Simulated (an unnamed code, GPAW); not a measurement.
**Polarisability and absorbance of two-dimensional SnSeS (model structure)**

A sheet has no bulk dielectric constant, so the results for SnSeS (model structure) are given per area. The structure is a model built here, which may or may not match a known phase. The cell is first relaxed with the unnamed code.

Main program and level: GPAW 26.7.0; DFT, RPBE, plane-wave PAW (GPAW data sets), scalar-relativistic, RPA, optical limit.

**1. The starting structure**

The cell holds 3 atoms: 1 Sn, 1 Se and 1 S. Cell: a = 3.675 Å, b = 3.675 Å, c = 29.694 Å, α = 90.0°, β = 90.0°, γ = 120.0°. The Se of the upper face replaced by S in a single layer of SnSe2. Vacuum lies along c. The height across the vacuum is the one that the program set for its solve, not the one typed.

**2. Relaxation**

The structure was built or cut out here, so it is relaxed before any spectrum is computed.

This step: DFT, RPBE, plane-wave PAW, default files, scalar-relativistic, relaxation (unnamed code).

input.yaml

```yaml
crystal:
  lattice:
    - [3.67525198, 0.0, 0.0]
    - [-1.83762599, 3.18286158, 0.0]
    - [0.0, 0.0, 19.055728]
  atoms:
    - { symbol: Sn, position: [0.0, 0.0, 0.5] }
    - { symbol: Se, position: [0.3333333333, 0.6666666667, 0.42267724] }
    - { symbol: S, position: [0.6666666667, 0.3333333333, 0.57732276] }
  periodic: [true, true, false]
kpoints:
  mp_grid: { grid: [7, 7, 1] }
scf:
  occupations: { method: fermi_dirac, width: 0.05 }
hamiltonian:
  xc: rpbe
output:
  forces: true
  stress: true
  write_density: true
  write_potential: true
  elf: true
  volumetric_format: npy
relax:
  f_tol: 0.02
  max_steps: 50
  cell: {}
```

Launch:

```bash
$ dft run input.yaml --threads 1 --pin off --max-ram 4096MiB --backend cpu --events-out ev --progress --plain --runs-dir out
```

Numbers of over 12 decimals in the logs are rounded to 6 here.

Output:

```text
Warning: crystal.periodic: the lattice vector that does not repeat stood 0.000° off the slab's normal, 19.056 Å along it as the deck builds it. The run solves the slab on a vector along the normal, 29.694 Å long, with every atom where it was (on the deck's vector they left 16.11 Å outside them, and the widest stretch free of ions among them is 1.47 Å). A fractional position that the run reports is one of the run's ce [...]
crystal.periodic: the lattice vector that does not repeat stood 0.000° off the slab's normal, 19.056 Å along it as the deck builds it. The run solves the slab on a vector along the normal, 29.694 Å long, with every atom where it was (on the deck's vector they left 16.11 Å outside them, and the widest stretch free of ions among them is 1.47 Å). A fractional position that the run reports is one of the run's cell, which [...]
Engine: dft, x86_64-unknown-linux-gnu
Pseudopotentials: kind: paw
Pseudopotential: Sn, paw, valence charge 14, recommended cutoff 420 eV (normal), Sn.paw
Pseudopotential: Se, paw, valence charge 16, recommended cutoff 420 eV (normal), Se.paw
Pseudopotential: S, paw, valence charge 6, recommended cutoff 420 eV (normal), S.paw
Functional definition: RPBE
  parameter kappa = 0.804
  parameter beta = 0.066725
  exchange = rpbe_x(kappa = kappa, mu = beta*pi^2/3)
  correlation = pbe_c(beta = beta)
Crystal: 3 atoms, lattice volume = 347.352 Å³
Basis set: ecut = 420 eV, 6783 PW (Γ), exchange–correlation on 50×50×400 points (8 copies of the dense FFT grid, shifted against one another)
Bands: 22, of which v1, the nominal top of the filled ones, is band 18 counted from 1 (17 counted from 0)
Symmetry: 6 space group operations
Space group: P3m1 (ITA 156), of the structure as read, at distance tolerance 7.0e-5 Å
k-points: 8 of 49 (time reversal used)
Non-local potential: Sn, projectors of the file, l = 0: 2, l = 1: 2, l = 2: 2, l = 3: 2
Non-local potential: Se, projectors of the file, l = 0: 2, l = 1: 2, l = 2: 3, l = 3: 1
Non-local potential: S, projectors of the file, l = 0: 2, l = 1: 2, l = 2: 2
PAW form: soft (Blöchl's): semilocal exchange-correlation on the pseudo side does not see the compensation charge
PAW frozen core: Sn, regenerated for the run's functional, and the local potential with it (the file was generated under x = pbe(κ = 0.804, μ = 0.219515), c = pbe(β = 0.066725))
PAW frozen core: Se, regenerated for the run's functional, and the local potential with it (the file was generated under x = pbe(κ = 0.804, μ = 0.219515), c = pbe(β = 0.066725))
PAW frozen core: S, regenerated for the run's functional, and the local potential with it (the file was generated under x = pbe(κ = 0.804, μ = 0.219515), c = pbe(β = 0.066725))
PAW one-centre angular grid: Sn, 590 points (default); XC on 64 Gauss nodes
PAW one-centre angular grid: Se, 590 points (default); XC on 64 Gauss nodes
PAW one-centre angular grid: S, 110 points (default); XC on 64 Gauss nodes
Initial density: superposition of atomic densities (neutral atoms: chi_scale 0, normalization atom), corrected by the library's trained network
Initial wavefunctions: pseudopotential atomic-orbital guess
Functional: x = rpbe, c = pbe(β = 0.066725)
SCF iter   1: F=—  HF=-12414.238863 eV  |F-HF|=—  |Δ(HF+E_count)|=         —  Δρ=1.49e-3  dr2=1.74e-2  ethr=1.77e-3  ⟨swp⟩=15.2  Hψ=1482  notcnv=0
preconditioner: auto → none  [insulator: Δε(μ)=1.522 eV  Ē_g=16.131 eV  σ=0.050 eV  W_gap=1.00  n_scr=16 (ndim 8)  ℏωp=10.2 eV  f_vac=0.775  D(μ)=0.00/eV (n_scr^D=0)  ε∞_Penn≈1.4]
SCF iter   2: F=—  HF=-12414.249670 eV  |F-HF|=—  |Δ(HF+E_count)|=   1.08e-2  Δρ=1.73e-3  dr2=1.06e-1  ethr=4.83e-5  ⟨swp⟩=4.9  Hψ=546  notcnv=0
SCF iter   3: F=—  HF=-12414.238477 eV  |F-HF|=—  |Δ(HF+E_count)|=   1.12e-2  Δρ=6.73e-4  dr2=9.48e-3  ethr=4.83e-5  ⟨swp⟩=4.6  Hψ=373  notcnv=0
SCF iter   4: F=—  HF=-12414.237937 eV  |F-HF|=—  |Δ(HF+E_count)|=   5.40e-4  Δρ=3.21e-4  dr2=3.34e-4  ethr=2.63e-5  ⟨swp⟩=2.1  Hψ=244  notcnv=0
SCF iter   5: F=—  HF=-12414.238399 eV  |F-HF|=—  |Δ(HF+E_count)|=   4.62e-4  Δρ=8.76e-5  dr2=2.01e-5  ethr=9.27e-7  ⟨swp⟩=3.2  Hψ=353  notcnv=0
SCF iter   6: F=—  HF=-12414.238483 eV  |F-HF|=—  |Δ(HF+E_count)|=   8.41e-5  Δρ=2.26e-5  dr2=1.69e-6  ethr=5.59e-8  ⟨swp⟩=3.1  Hψ=324  notcnv=0
SCF iter   7: F=-12414.238487 eV  HF=-12414.238487 eV  |F-HF|=5.38e-8  |Δ(HF+E_count)|=   3.59e-6  Δρ=4.41e-6  dr2=6.18e-8  ethr=2.78e-10  ⟨swp⟩=12.9  Hψ=1811  notcnv=0
SCF 1 converged in 7 iterations: F = -12414.238487 eV  dr2 = 6.18e-8
  greatest PAW one-centre occupation: 1.000 electrons in one spin orbital (limit 2), on the Se atom at site 1 (counted from 0), in its partial waves of l = 2
relax step   1: F+E_penalty+E_count = -12414.23848662 eV  Δ(F+E_penalty+E_count) = +0.000e0 eV  max|allowed force component| = 2.171e0 eV/Å  Δτ_max = 0.0000 Å  P = +6.284 N/m  Ω = 347.352 Å³  fix = [c, alpha, beta]  reactions: c +0.000 N/m  (7 SCF iters, dr2 threshold 1.00e-7 eV, accepted)
Crystal: 3 atoms, lattice volume = 355.506 Å³
Basis set: ecut = 420 eV, 6987 PW (Γ), exchange–correlation on 50×50×400 points (8 copies of the dense FFT grid, shifted against one another)
Initial density: handed on by an earlier stage of this run
Initial wavefunctions: those handed on with the density
iter 1 solved again at ethr=1.39e-3 eV; its pass at ethr=3.10e-3 eV (dr2=5.02e-1 eV) is discarded
SCF iter   1: F=—  HF=-12414.508627 eV  |F-HF|=—  |Δ(HF+E_count)|=         —  Δρ=5.08e-3  dr2=5.03e-1  ethr=1.39e-3  ⟨swp⟩=2.0  Hψ=1374  notcnv=0
preconditioner: auto → none  [insulator: Δε(μ)=0.838 eV  Ē_g=9.313 eV  σ=0.050 eV  W_gap=1.00  n_scr=16 (ndim 8)  ℏωp=7.9 eV  f_vac=0.765  D(μ)=0.00/eV (n_scr^D=0)  ε∞_Penn≈1.7]
SCF iter   2: F=—  HF=-12415.227384 eV  |F-HF|=—  |Δ(HF+E_count)|=   7.19e-1  Δρ=1.55e-2  dr2=1.04e1  ethr=1.39e-3  ⟨swp⟩=6.4  Hψ=534  notcnv=0  recentre
preconditioner: auto → LDOS  [insulator: Δε(μ)=0.264 eV  Ē_g=9.260 eV  σ=0.050 eV  W_gap=0.65  n_scr=16 (ndim 8)  ℏωp=7.9 eV  f_vac=0.765  D(μ)=1.17/eV (n_scr^D=6)  ε∞_Penn≈1.7  β→1.0]
SCF iter   3: F=—  HF=-12414.469792 eV  |F-HF|=—  |Δ(HF+E_count)|=   7.58e-1  Δρ=3.41e-3  dr2=2.17e-1  ethr=1.39e-3  ⟨swp⟩=5.6  Hψ=454  notcnv=0
SCF iter   4: F=—  HF=-12414.445411 eV  |F-HF|=—  |Δ(HF+E_count)|=   2.44e-2  Δρ=1.67e-3  dr2=1.10e-2  ethr=6.03e-4  ⟨swp⟩=3.2  Hψ=316  notcnv=0
SCF iter   5: F=—  HF=-12414.444144 eV  |F-HF|=—  |Δ(HF+E_count)|=   1.27e-3  Δρ=5.04e-4  dr2=6.57e-3  ethr=3.04e-5  ⟨swp⟩=3.5  Hψ=415  notcnv=0
SCF iter   6: F=—  HF=-12414.443345 eV  |F-HF|=—  |Δ(HF+E_count)|=   7.99e-4  Δρ=2.90e-4  dr2=2.24e-3  ethr=1.83e-5  ⟨swp⟩=1.4  Hψ=202  notcnv=0
[...]
SCF iter   2: F=—  HF=-12414.602604 eV  |F-HF|=—  |Δ(HF+E_count)|=   4.25e-2  Δρ=3.70e-3  dr2=5.22e-1  ethr=1.77e-4  ⟨swp⟩=5.5  Hψ=431  notcnv=0  recentre
SCF iter   3: F=—  HF=-12414.551864 eV  |F-HF|=—  |Δ(HF+E_count)|=   5.07e-2  Δρ=1.71e-3  dr2=3.04e-2  ethr=1.77e-4  ⟨swp⟩=4.9  Hψ=394  notcnv=0
SCF iter   4: F=—  HF=-12414.547523 eV  |F-HF|=—  |Δ(HF+E_count)|=   4.34e-3  Δρ=1.03e-3  dr2=3.97e-3  ethr=8.45e-5  ⟨swp⟩=2.1  Hψ=228  notcnv=0
SCF iter   5: F=—  HF=-12414.546514 eV  |F-HF|=—  |Δ(HF+E_count)|=   1.01e-3  Δρ=1.83e-4  dr2=9.49e-5  ethr=1.10e-5  ⟨swp⟩=3.0  Hψ=313  notcnv=0
SCF iter   6: F=—  HF=-12414.546473 eV  |F-HF|=—  |Δ(HF+E_count)|=   4.06e-5  Δρ=7.37e-5  dr2=1.68e-5  ethr=2.63e-7  ⟨swp⟩=3.5  Hψ=368  notcnv=0
SCF iter   7: F=—  HF=-12414.546478 eV  |F-HF|=—  |Δ(HF+E_count)|=   4.28e-6  Δρ=2.14e-5  dr2=2.91e-6  ethr=4.67e-8  ⟨swp⟩=3.2  Hψ=328  notcnv=0
SCF iter   8: F=-12414.546477 eV  HF=-12414.546477 eV  |F-HF|=3.74e-8  |Δ(HF+E_count)|=   2.91e-7  Δρ=8.57e-6  dr2=2.22e-7  ethr=8.33e-10  ⟨swp⟩=12.4  Hψ=1727  notcnv=0
SCF 3 converged in 8 iterations: F = -12414.546477 eV  dr2 = 2.22e-7
relax step   3: F+E_penalty+E_count = -12414.54647742 eV  Δ(F+E_penalty+E_count) = -1.034e-1 eV  max|allowed force component| = 3.127e-1 eV/Å  Δτ_max = 0.1028 Å  P = +0.139 N/m  Ω = 376.090 Å³  energy of the carried Pulay correction = -1.680e-3 eV  fix = [c, alpha, beta]  reactions: c +0.000 N/m  (8 SCF iters, dr2 threshold 3.00e-7 eV, accepted)
[...]
relax step   4: F+E_penalty+E_count = -12414.54283535 eV  Δ(F+E_penalty+E_count) = +3.642e-3 eV  max|allowed force component| = 3.664e-1 eV/Å  Δτ_max = 0.0372 Å  P = -0.205 N/m  Ω = 376.470 Å³  energy of the carried Pulay correction = -1.702e-3 eV  fix = [c, alpha, beta]  (7 SCF iters, dr2 threshold 3.00e-7 eV, rejected (line search))
[...]
relax step   5: F+E_penalty+E_count = -12414.54987110 eV  Δ(F+E_penalty+E_count) = -3.394e-3 eV  max|allowed force component| = 5.559e-3 eV/Å  Δτ_max = 0.0132 Å  P = -0.021 N/m  Ω = 376.721 Å³  energy of the carried Pulay correction = -1.716e-3 eV  fix = [c, alpha, beta]  reactions: c -0.000 N/m  (12 SCF iters, accepted)
Basis set: ecut = 420 eV, 7335 PW (Γ), exchange–correlation on 54×54×400 points (8 copies of the dense FFT grid, shifted against one another)
Initial wavefunctions: pseudopotential atomic-orbital guess (no wavefunctions were taken with the density)
iter 1 solved again at ethr=3.63e-7 eV; its pass at ethr=3.10e-3 eV (dr2=1.31e-4 eV) is discarded
SCF iter   1: F=—  HF=-12414.538784 eV  |F-HF|=—  |Δ(HF+E_count)|=         —  Δρ=2.88e-4  dr2=1.29e-5  ethr=3.63e-7  ⟨swp⟩=5.5  Hψ=1978  notcnv=0
preconditioner: auto → none  [insulator: Δε(μ)=1.137 eV  Ē_g=9.302 eV  σ=0.050 eV  W_gap=1.00  n_scr=16 (ndim 8)  ℏωp=7.7 eV  f_vac=0.772  D(μ)=0.00/eV (n_scr^D=0)  ε∞_Penn≈1.7]
SCF iter   2: F=—  HF=-12414.547467 eV  |F-HF|=—  |Δ(HF+E_count)|=   8.68e-3  Δρ=1.44e-4  dr2=1.25e-5  ethr=3.58e-8  ⟨swp⟩=4.2  Hψ=388  notcnv=0
SCF iter   3: F=—  HF=-12414.549692 eV  |F-HF|=—  |Δ(HF+E_count)|=   2.23e-3  Δρ=9.84e-5  dr2=4.17e-5  ethr=3.46e-8  ⟨swp⟩=2.6  Hψ=243  notcnv=0  recentre
SCF iter   4: F=—  HF=-12414.550247 eV  |F-HF|=—  |Δ(HF+E_count)|=   5.55e-4  Δρ=7.56e-5  dr2=3.18e-6  ethr=3.46e-8  ⟨swp⟩=2.4  Hψ=211  notcnv=0
SCF iter   5: F=—  HF=-12414.551283 eV  |F-HF|=—  |Δ(HF+E_count)|=   1.04e-3  Δρ=2.40e-5  dr2=2.40e-7  ethr=8.83e-9  ⟨swp⟩=3.1  Hψ=276  notcnv=0
SCF iter   6: F=—  HF=-12414.551440 eV  |F-HF|=—  |Δ(HF+E_count)|=   1.57e-4  Δρ=5.51e-6  dr2=5.44e-8  ethr=6.68e-10  ⟨swp⟩=3.9  Hψ=310  notcnv=0
SCF iter   7: F=—  HF=-12414.551456 eV  |F-HF|=—  |Δ(HF+E_count)|=   1.58e-5  Δρ=1.23e-6  dr2=4.35e-9  ethr=1.51e-10  ⟨swp⟩=3.5  Hψ=351  notcnv=0
SCF iter   8: F=—  HF=-12414.551457 eV  |F-HF|=—  |Δ(HF+E_count)|=   1.65e-6  Δρ=1.91e-7  dr2=2.52e-10  ethr=1.21e-11  ⟨swp⟩=3.8  Hψ=375  notcnv=0
SCF iter   9: F=—  HF=-12414.551457 eV  |F-HF|=—  |Δ(HF+E_count)|=   7.94e-9  Δρ=7.07e-8  dr2=2.95e-11  ethr=1.00e-12  ⟨swp⟩=2.9  Hψ=310  notcnv=0
SCF iter  10: F=-12414.551457 eV  HF=-12414.551457 eV  |F-HF|=1.38e-9  |Δ(HF+E_count)|=   1.33e-8  Δρ=2.00e-8  dr2=2.82e-12  ethr=1.00e-12  ⟨swp⟩=10.4  Hψ=1087  notcnv=0
SCF 6 converged in 10 iterations: F = -12414.551457 eV  dr2 = 2.82e-12
relax step   6: F+E_penalty+E_count = -12414.55145742 eV  Δ(F+E_penalty+E_count) = -1.586e-3 eV  max|allowed force component| = 6.521e-3 eV/Å  Δτ_max = 0.0000 Å  P = -0.025 N/m  Ω = 376.721 Å³  fix = [c, alpha, beta]  reactions: c -0.000 N/m  stress off target by 2.47e-2 N/m on what of the cell is left free  SCF on the basis re-selected at this cell (its energy is not comparable with the rows above)  (10 SCF iters)
basis re-selected at this cell: Δ(F+E_penalty+E_count) = -1.586e-3 eV, ΔP = -0.003 N/m vs the last step (what re-selecting the basis moved, of the pressure what is left beyond the Pulay correction that the steps carried, after the strain that the cell walked since its last selection, with what the two solves' SCF thresholds leave and, on support functions, any second-order correction that the steps lacked; it is no measure of the basis error at this ecutwfc). The dense FFT grid was sized anew with the basis: this SCF ran on 27×27×200 points, the steps before it on 25×25×200, so part of this shift can come from that change (see relax.cell in the input reference). [rest of the remark cut]
SCF converged after 10 iterations
Free energy (F): -12414.551457 eV
Harris-Foulkes:  -12414.551457 eV  (|F-HF|=1.38e-9)
Internal energy: -12414.551454 eV  (E = F + TS)
E sigma→0 (E₀):  -12414.551456 eV
Entropy (-TS):   -0.000003 eV (-0.001 meV/atom)
Fermi energy:    -5.686107 eV
--- Per-component energies (eV) ---
  E_band       = -977.083641
  E_kinetic    = 409.358923
  E_local      = -59001.214232  (includes V_loc(G=0)·N_el)
  E_nonlocal   = -600.723124
  E_hartree    = 29320.186389
  E_xc         = -581.978711
  E_vxc        = -277.316997  (∫ρ·V_xc dr)
  E_paw        = -6670.192272  (= ΣΔE_a)
  E_vpaw       = -147.560297  (= ΣTr[D̂ρ^β])
  E_aug_tail   = -0.000601  (compensation charges beyond the density's cutoff)
  E_ewald      = 24710.297064
  E_core_change = -0.284890  (= ΣΔE_core)
  E_smearing   = -0.000003  (= −TS)
  E_closure    = 0.000000  (closes the sum)
  Σ components = -12414.551457   (vs F -12414.551457, Δ=0.00e0)
--- Forces (eV/Å), atoms counted from 1 ---
  atom   1  Sn     0.00000000     0.00000000    -0.00060873
  atom   2  Se     0.00000000     0.00000000     0.00652194
  atom   3  S      0.00000000    -0.00000000    -0.00591173
  max |Σ_I F_I| component: 1.48e-6 eV/Å
--- 2D stress c σ (N/m, compression-positive) ---
       -0.024678      -0.000000       0.000000
       -0.000000      -0.024678       0.000000
        0.000000       0.000000      -0.000000
  P = ½ c Tr σ = -0.0247 N/m
--- Band table (eV; the first three rows and the last of 8) ---
  k-point 0: bands = [... 14 lower, -7.1110, -7.1110, -6.2532, -6.2532, -4.6134, -2.9195, -1.4432, -1.4432]
  k-point 1: bands = [... 14 lower, -7.4832, -7.1993, -7.0680, -6.2807, -4.0465, -2.2255, -1.3864, -1.0354]
  k-point 2: bands = [... 14 lower, -8.1628, -8.0988, -6.9316, -6.4406, -4.4751, -1.8847, -0.5097, -0.4310]
  k-point 7: bands = [... 14 lower, -9.6086, -8.9596, -7.2053, -6.8079, -4.1987, -0.8823, -0.4584, 0.2560]
  the weakly bound empty levels are not read free of the cell's end (no_gap_told)
--- Relaxed structure (5 steps of the walk, 4 accepted, 1 SCFs on fresh bases) ---
  F+E_penalty+E_count = -12414.55145742 eV   max|allowed force component| = 6.521e-3 eV/Å   (the final SCF, on the basis selected at the relaxed cell)
  cell:  # Å, volume = 376.7211 Å³
    - [3.827472, 0.0, 0]
    - [-1.913736, 3.314688, 0]
    - [0, 0, 29.693766]
  atoms:
    - { symbol: Sn, position: [1.0599891972489273e-18, 0, 0.322643] }
    - { symbol: Se, position: [0.333333, 0.666667, 0.268174] }
    - { symbol: S, position: [0.666667, 0.333333, 0.371795] }
```

Elapsed: 70 s, on 1 thread of Intel Xeon Platinum 8375C at 2.90GHz (Ice Lake), shared host; peak memory 0.58 GiB.

With the open boundary the program solves in a cell lengthened to 29.7 Å along the normal; volumes below are of that cell.

Step by step:

```tsv
step	energy less that of the first step (eV)	largest force component (eV/Å)	volume (Å³)
1	0.0000	2.1714	347.35
2	-0.2046	1.0435	355.51
3	-0.3080	0.3127	376.09
4	-0.3043	0.3664	376.47
5	-0.3114	0.0056	376.72
6*	-0.3130	0.0065	376.72
```

Relaxation steps marked * repeat the geometry before them on a plane-wave basis chosen anew for their cell, so energy and pressure can jump there. Relaxation step 4 was tried and not accepted.

Forces are held to the 6 operations that the run works with; a distortion that breaks them can't arise in this run.

```tsv
cell as run	before	after	change
a (Å)	3.675	3.827	+4.1 %
b (Å)	3.675	3.827	+4.1 %
```

The atoms that moved most (Å, along periodic axes as changes of fractional coordinates times the final cell, across vacuum about the mean position):

```tsv
atom	dx	dy	dz	length
Se2	0.000	0.000	-0.091	0.091
Sn1	0.000	0.000	0.053	0.053
S3	0.000	0.000	0.039	0.039
```

Final coordinates:

```
Sn Se S
1.0
     3.82747    0.00000    0.00000
    -1.91374    3.31469    0.00000
     0.00000    0.00000   29.69377
Sn Se S
1 1 1
Direct
  0.00000 0.00000 0.32264
  0.33333 0.66667 0.26817
  0.66667 0.33333 0.37179
```

The relaxation ends with a largest force component of 0.0065 eV/Å.

(Continued in part 2 of 2.)

[Machine, clock and banner lines and Python warnings are left out of the logs.]

[Logs are printed without paths, hosts, clocks, repeated set-up lines and the standing remarks that a program may print on its own settings, such as how far it seeks lower states.]

[Hosts, paths, dates, database ids (printed as entryN), source tags and the programs' standing remarks are cut or masked in the printed files.]
